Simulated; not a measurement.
# Charge state +2 of Br_N in GaN (F-43m), part 2 of 2

Wanted: the geometry of Br_N at charge +2 in GaN (F-43m), and the states that it brings. We take a cell of 54 host atoms with 1 N taken out and 1 Br put in.

Plane-wave PAW DFT, r2SCAN; relaxation and single points of a defect supercell at fixed charge in a uniform background.

So far: Starting point; Geometry, r2SCAN.

### 3. Single point on the relaxed structure

Level of this step: plane-wave PAW DFT, r2SCAN; single point of a charged defect supercell on the structure relaxed with r2SCAN; PAW set soft_1.

This run also reports how far each state near the gap is spread.

File qp2.point/input.yaml:

```yaml
crystal:
  checkpoint: "../qp2.relax.run"
  host: checkpoint
total_charge: 2
basis:
  ecutwfc: 500
  xc_grid: 2
hamiltonian:
  xc: r2scan
  pseudopotentials: { kind: paw, paw: { folder: soft_1 } }
kpoints:
  mp_grid: { grid: [2, 2, 2], shift: [0.5, 0.5, 0.5] }
scf:
  occupations: { method: fixed }
  max_iter: 60
output:
  forces: true
  eigenvalues: true
  charged_corrections:
    epsilon: 6.0
    static_epsilon: 10.56
    defect_position: [0.416667, 0.416667, 0.416667]
  eigenstates: { localisation: true }
  populations: true
  band_densities: [{ bands: [v1, v1] }, { bands: [c1, c1] }]
  write_density: true
  write_potential: true
  volumetric_format: npy
checkpoint:
  read: "../qp2.relax.run"
  write: "../qp2.point.run"
  compress: false
  write_wavefunctions: false
  write_every: 100000
```

Command:

```console
$ dft run input.yaml --threads 4 --pin off --max-ram 15073MiB --backend cpu --events-out ev --progress --plain --runs-dir out
```

Numbers of over 12 decimals in the logs are rounded to 6 here.

What it wrote:

```text
[...]
Warning: the atoms were moved onto the symmetric positions of the space group found under crystal.symmetry.tolerance 1.0e-5 (fractional; [...]
Warning: at least one further symmetry operation maps every atom of the structure, as the run holds it, onto an atom to within 3.22e-5 (fractional), and is not used: no operation is sought that the atoms, as the run holds them, miss by more than 2.00e-5, [...]
Warning: checkpoint.read: the run can stay near the saved state's solution: 44 site(s) moved relative to the saved geometry (max |Δs| = 6.207e-6 fractional); [...]
crystal.checkpoint: the structure is that of <dir>, a `relax` run, at its step 6: its result, under r2scan at a charge of 2 e; 54 atoms read, 0 with a starting moment; crystal.structure_sha256 for this input is
[...]
Crystal: 54 atoms, lattice volume = 614.353 Å³
Basis set: ecut = 500 eV, 15593 PW (Γ), exchange–correlation on 144×144×144 points (8 copies of the dense FFT grid, shifted against one another)
Bands: 297, of which v1, the nominal top of the filled ones, is band 243 counted from 1 (242 counted from 0)
Symmetry: 2 space group operations
[...]
k-points: 3 of 8 (time reversal used)
[...]
SCF iter   3: F=-115189.261040 eV  HF=-115189.261040 eV  |F-HF|=4.07e-10  |Δ(HF+E_count)|=  3.20e-10  Δρ=4.13e-7  dr2=1.32e-9  dr2_τ=1.04e-10  ethr=1.00e-12  ⟨swp⟩=5.0  Hψ=4542  notcnv=0
SCF 1 converged in 3 iterations: F = -115189.261040 eV  dr2 = 1.32e-9
[...]
SCF converged after 3 iterations
Free energy (F): -115189.261040 eV
[...]
Internal energy: -115189.261040 eV  (E = F + TS)
E sigma→0 (E₀):  -115189.261040 eV
Fermi energy:    9.635755 eV
[...]
--- Forces (eV/Å), atoms counted from 1 ---
  atom   1  Ga     0.00012914     0.00016047     0.00012914
  atom   2  N     -0.00038911    -0.00036677    -0.00038911
  [... 7 atoms left out ...]
  atom  10  N      0.00002904     0.00011663    -0.00012781
  [... 11 atoms left out ...]
  atom  22  N      0.00017465    -0.00018537     0.00017465
  [... 3 atoms left out ...]
  atom  26  N     -0.00012781     0.00011663     0.00002904
  atom  27  Ga    -0.00018520    -0.00014028    -0.00018520
  atom  28  Br    -0.00090869     0.00109091    -0.00090869
  atom  29  Ga    -0.00022369    -0.00001034    -0.00011032
  [... 3 atoms left out ...]
  atom  33  Ga     0.00046668    -0.00057906     0.00046668
  [... 6 atoms left out ...]
  atom  40  N      0.00009561    -0.00013032     0.00030228
  [... 3 atoms left out ...]
  atom  44  N     -0.00019732     0.00004965    -0.00013962
  atom  45  Ga    -0.00011032    -0.00001034    -0.00022369
  [... 9 atoms left out ...]
  max |Σ_I F_I| component: 1.98e-3 eV/Å
--- Charged-cell corrections in eV (Makov–Payne, q = +2.000 e, ε = 6.000 of the electrons, 10.560 with the ions) ---
[...]
E_corr1          = +1.630788  (monopole, q²α_M/2εL)
  F Makov-Payne    = n/a  (the rows are of the electrons' constant alone; dft place-levels tells what screens the charge)
[...]
--- Band table (eV) ---
[...]
[... further k-points left out ...]
--- Löwdin populations: 54 sites ---
  site symbol       q [e]
     0     Ga     12.1369
     1      N      5.7852
  [... 7 atoms left out ...]
     9      N      5.7905
  [... 11 atoms left out ...]
    21      N      5.7905
  [... 3 atoms left out ...]
    25      N      5.7905
    26     Ga     12.2193
    27     Br      6.6402
    28     Ga     12.2192
  [... 3 atoms left out ...]
    32     Ga     12.2192
  [... 6 atoms left out ...]
    39      N      5.7906
  [... 3 atoms left out ...]
    43      N      5.7906
    44     Ga     12.2192
  [... 9 atoms left out ...]
  spilling = 0.001671 (of n_electrons = 486.000000)
--- Band densities, each state counted as filled ---
  window                                       electrons  max residual (eV)  cut levels
  bands: [v1, v1]                               2.000000             2.6e-9           1
  bands: [c1, c1]                               2.000000             1.4e-4           0
```

The job ended after 72 s (4 threads of Arm Neoverse V1, shared host; peak memory 3.4 GiB; 4.7 min of CPU time).

States next to the filling edge at the first k-point, on the run's own zero (eigenstates.tsv). The participation number counts the atoms that a state is spread over, of 54; bands count from 0.

```csv
spin,band,energy (eV),occupation,participation,largest share on,share
both,237,8.939,2.00,29.2,N48,0.08
both,238,8.952,2.00,26.5,N54,0.08
both,239,9.166,2.00,35.8,N4,0.04
both,240,9.166,2.00,35.8,N8,0.04
both,241,9.636,2.00,31.6,N14,0.05
both,242,9.636,2.00,31.6,N48,0.05
both,243,12.488,0.00,51.8,N2,0.03
both,244,13.808,0.00,33.9,Ga27,0.10
both,245,14.002,0.00,29.2,Ga33,0.11
both,246,14.002,0.00,29.2,Ga29,0.08
both,247,14.232,0.00,44.1,Ga27,0.06
```

Under r2SCAN at the first k-point of a 2×2×2 shifted mesh, the highest filled state is spread over 32 of 54 atoms, and the lowest empty one, 2.85 eV above it, is spread over 52 of 54 atoms.

Löwdin populations of the atoms near the centre, and their excess over far atoms of the same element, which can also hold differences between inequivalent host sites (the log counts sites from 0):

```csv
atom,distance from the centre (Å),electrons,excess
Br28,0.01,6.640,-
Ga27,2.37,12.219,0.075
Ga45,2.37,12.219,0.075
Ga33,2.38,12.219,0.075
Ga29,2.38,12.219,0.075
N26,3.21,5.791,0.003
N22,3.21,5.791,0.003
N44,3.21,5.791,0.003
```

Smooth density of the highest filled band in the ac plane at fractional y = 0.417, through the centre, with atoms of N and Br within 0.45 Å of it.

Values in units of 1e-2 Å⁻³, 13 rows by 16 columns, each cell a mean:
```
0.0 0.1 0.3 0.2 0.1 0.1 0.0 0.2 0.2 0.1 0.2 0.1 0.1 0.2 0.1 0.1
0.4 0.1 0.0 0.0 0.1 0.3 0.2 0.0 0.0 0.1 0.4 0.5 0.1 0.0 0.0 0.2
1.8 1.0 0.1 0.0 0.1 0.9 2.0 0.4 0.1 0.0 0.6 3.0 0.8 0.1 0.0 0.2
0.2 1.3 1.3 0.2 0.0 0.1 0.8 2.4 0.6 0.1 0.1 0.6 3.0 1.3 0.2 0.0
0.0 0.1 0.4 0.2 0.1 0.0 0.1 0.4 0.4 0.1 0.1 0.0 0.4 0.7 0.2 0.2
0.2 0.1 0.0 0.0 0.0 0.1 0.0 0.0 0.0 0.0 0.2 0.2 0.0 0.0 0.0 0.1
1.5 0.9 0.1 0.0 0.1 0.3 0.2 0.0 0.0 0.0 0.5 1.7 0.5 0.0 0.0 0.3
0.8 1.9 0.8 0.1 0.0 0.1 0.0 0.1 0.1 0.0 0.1 1.1 2.0 0.6 0.0 0.1
0.1 0.6 1.0 0.2 0.0 0.0 0.0 0.2 0.2 0.0 0.0 0.1 0.9 0.8 0.1 0.1
0.1 0.0 0.1 0.1 0.1 0.1 0.0 0.0 0.0 0.0 0.1 0.1 0.0 0.1 0.0 0.1
1.0 0.4 0.0 0.0 0.1 0.5 0.4 0.0 0.0 0.0 0.4 0.6 0.1 0.0 0.0 0.3
1.9 2.3 0.6 0.1 0.1 0.8 2.0 0.9 0.1 0.0 0.2 1.7 0.9 0.2 0.0 0.2
0.1 1.4 2.1 0.4 0.0 0.1 0.5 2.2 0.6 0.1 0.0 0.1 1.7 1.1 0.1 0.0
```
Columns run along a (9.5 Å), rows up along c (9.5 Å). Atoms in or near the plane, at fractional coordinates: N at (0.08, 0.08), N at (0.08, 0.42), N at (0.08, 0.75), N at (0.42, 0.08), Br at (0.42, 0.42), N at (0.42, 0.75), N at (0.75, 0.08), N at (0.75, 0.42), N at (0.75, 0.75).

Smooth density of the lowest empty band in the ac plane at fractional y = 0.417, through the centre, with atoms of N and Br within 0.45 Å of it.

Values in units of 1e-2 Å⁻³, 13 rows by 16 columns, each cell a mean:
```
0.2 0.2 0.1 0.2 0.3 0.2 0.0 0.0 0.1 0.4 0.6 0.5 0.1 0.0 0.0 0.1
0.2 0.2 0.4 0.5 0.2 0.1 0.1 0.0 0.1 0.1 0.2 0.2 0.1 0.1 0.0 0.0
0.9 2.6 0.5 0.5 0.3 0.7 2.3 0.4 0.1 0.1 0.4 2.2 1.4 0.2 0.1 0.1
0.4 2.1 1.8 0.2 0.3 0.3 2.6 1.1 0.2 0.4 0.2 1.3 2.9 0.7 0.2 0.4
0.6 0.2 0.3 0.1 0.1 0.0 0.1 0.2 0.1 0.6 0.7 0.3 0.4 0.3 0.2 0.6
0.5 0.3 0.1 0.0 0.0 0.0 0.0 0.0 0.1 0.3 0.5 0.4 0.2 0.1 0.2 0.4
0.3 0.5 0.1 0.0 0.0 0.1 0.1 0.1 0.0 0.0 0.1 0.5 0.3 0.0 0.1 0.0
0.8 3.5 1.6 0.1 0.0 0.1 0.1 0.1 0.1 0.0 0.2 2.0 2.9 0.5 0.0 0.0
0.1 1.0 0.8 0.1 0.1 0.0 0.1 0.1 0.0 0.0 0.1 0.3 1.1 0.4 0.1 0.2
0.3 0.2 0.3 0.5 0.4 0.1 0.0 0.0 0.0 0.0 0.1 0.2 0.4 0.3 0.3 0.3
0.8 0.6 0.2 0.5 0.3 0.3 0.6 0.1 0.0 0.0 0.2 0.6 0.3 0.5 0.4 0.1
1.9 4.3 1.2 0.2 0.2 0.8 3.9 1.0 0.1 0.2 0.2 2.0 3.2 0.4 0.3 0.1
0.4 2.0 1.9 0.3 0.3 0.1 1.1 0.6 0.2 0.6 0.5 0.4 1.2 0.7 0.1 0.3
```
Columns run along a (9.5 Å), rows up along c (9.5 Å). Atoms in or near the plane, at fractional coordinates: N at (0.08, 0.08), N at (0.08, 0.42), N at (0.08, 0.75), N at (0.42, 0.08), Br at (0.42, 0.42), N at (0.42, 0.75), N at (0.75, 0.08), N at (0.75, 0.42), N at (0.75, 0.75).

Valence density in the ac plane at fractional y = 0.417, through the centre, with atoms of N and Br within 0.45 Å of it. It is the smooth field of the valence electrons, not physical close to the nuclei.

Values in e/Å³, 13 rows by 16 columns, each cell a mean:
```
0.7 0.3 0.3 0.3 0.6 0.9 0.4 0.3 0.3 0.4 0.9 0.5 0.3 0.3 0.3 0.9
0.7 0.4 0.1 0.1 0.2 0.6 0.6 0.2 0.1 0.1 0.5 0.6 0.3 0.1 0.1 0.4
2.0 2.3 0.7 0.2 0.3 1.1 2.6 1.3 0.2 0.1 0.6 2.4 1.8 0.4 0.1 0.4
1.2 2.8 1.8 0.5 0.5 0.7 2.3 2.6 0.8 0.4 0.5 1.8 2.9 1.3 0.4 0.4
0.6 0.5 0.6 0.3 0.4 0.4 0.4 0.6 0.4 0.5 1.0 0.5 0.6 0.5 0.4 0.9
0.5 0.2 0.1 0.1 0.2 0.4 0.3 0.1 0.1 0.2 0.5 0.5 0.2 0.1 0.1 0.4
1.5 1.4 0.3 0.1 0.3 1.0 1.0 0.7 0.2 0.1 0.6 1.7 1.1 0.2 0.1 0.4
1.8 3.2 1.6 0.3 0.2 0.9 0.4 0.7 0.7 0.2 0.4 2.3 3.1 1.1 0.3 0.4
0.7 1.2 1.1 0.5 0.4 0.4 0.8 1.0 0.8 0.3 0.4 0.7 1.3 0.9 0.5 0.9
0.6 0.2 0.2 0.2 0.5 0.4 0.2 0.2 0.2 0.2 0.4 0.5 0.3 0.2 0.2 0.6
0.9 0.7 0.2 0.1 0.3 0.7 0.8 0.3 0.1 0.1 0.4 1.0 0.5 0.1 0.1 0.3
1.9 3.0 1.2 0.2 0.2 1.1 3.0 1.9 0.4 0.2 0.6 2.6 2.6 0.7 0.2 0.3
0.8 2.0 1.7 0.6 0.6 0.7 1.8 2.2 0.8 0.5 0.6 1.2 2.4 1.3 0.5 0.6
```
Columns run along a (9.5 Å), rows up along c (9.5 Å). Atoms in or near the plane, at fractional coordinates: N at (0.08, 0.08), N at (0.08, 0.42), N at (0.08, 0.75), N at (0.42, 0.08), Br at (0.42, 0.42), N at (0.42, 0.75), N at (0.75, 0.08), N at (0.75, 0.42), N at (0.75, 0.75).

From the caveats of place-levels on the r2SCAN run of this state at a 2×2×2 shifted mesh, each cut to its opening words:

- charge +2: it parts from the run at its places by a charge that spreads by about 2.5 Å along one vector (1.3 Å or more is wide), by its potential at epsilon 6, taken for [...]
- charge +2: its alignment with the host at atomic sites is doubtful: the mean over the far sites moves by -0.1932 eV from their farther parts to their nearer, more than [...]

### 4. Outcome

| Item | Value |
| --- | --- |
| charge | +2 |
| total moment | none, the run has no spin polarisation |
| energy gained in the first finished relaxation of this state as set up | 10.35 eV, from the randomly displaced start |
| largest displacement from the ideal sites | 0.43 Å |
| neighbours of Br28 | Ga 2.37, Ga 2.37, Ga 2.37, Ga 2.37, N 3.21, N 3.21, N 3.21, N 3.21, N 3.21, N 3.21, N 3.21, N 3.21, N 3.21, N 3.21 Å |
| move of Br28 off its site | 0.00 Å |
| highest filled state at the first k-point | spread over 32 of 54 atoms |
| lowest empty state at the first k-point | 2.85 eV above it, spread over 52 of 54 atoms |

At charge +2 the cell relaxes by 10.35 eV from its start (a figure that depends in part on that start) in its first finished relaxation; after the last one (r2SCAN) atoms stand up to 0.43 Å from the ideal sites; at the first k-point the highest filled state is spread over 32 of 54 atoms and the lowest empty one lies 2.85 eV above it. place-levels (r2SCAN) holds charge +2 at 0 μB, and puts (+2/+1) at 2.27 eV (with band filling) above the valence top, with a gap of 2.17 eV. The energy fell by 10.345 eV from the randomly displaced start; against the sites as typed, Ga27 ends farthest off, by 0.43 Å, once the mean shift is taken out. Against a neutral run at the same places, place-levels reads the difference in charge as wide (2.54 Å where it is widest against the cell, wide from 1.35 Å); the carrier so read can be that of either run. Limits: r2SCAN makes the gap too small and tends to spread out bound carriers.

[Logs are printed without paths, hosts, clocks, repeated set-up lines and the standing remarks that a program may print on its own settings, such as how far it seeks lower states.]

[Hosts, paths, dates, database ids (printed as entryN), source tags and the programs' standing remarks are cut or masked in the printed files.]

[A defect's name tells the site on which it was built; relaxed atoms can leave that site.]

[For some hosts the program warned that the k-mesh of the response run may be too coarse for force constants and the static dielectric constant; such warnings are not shown here.]
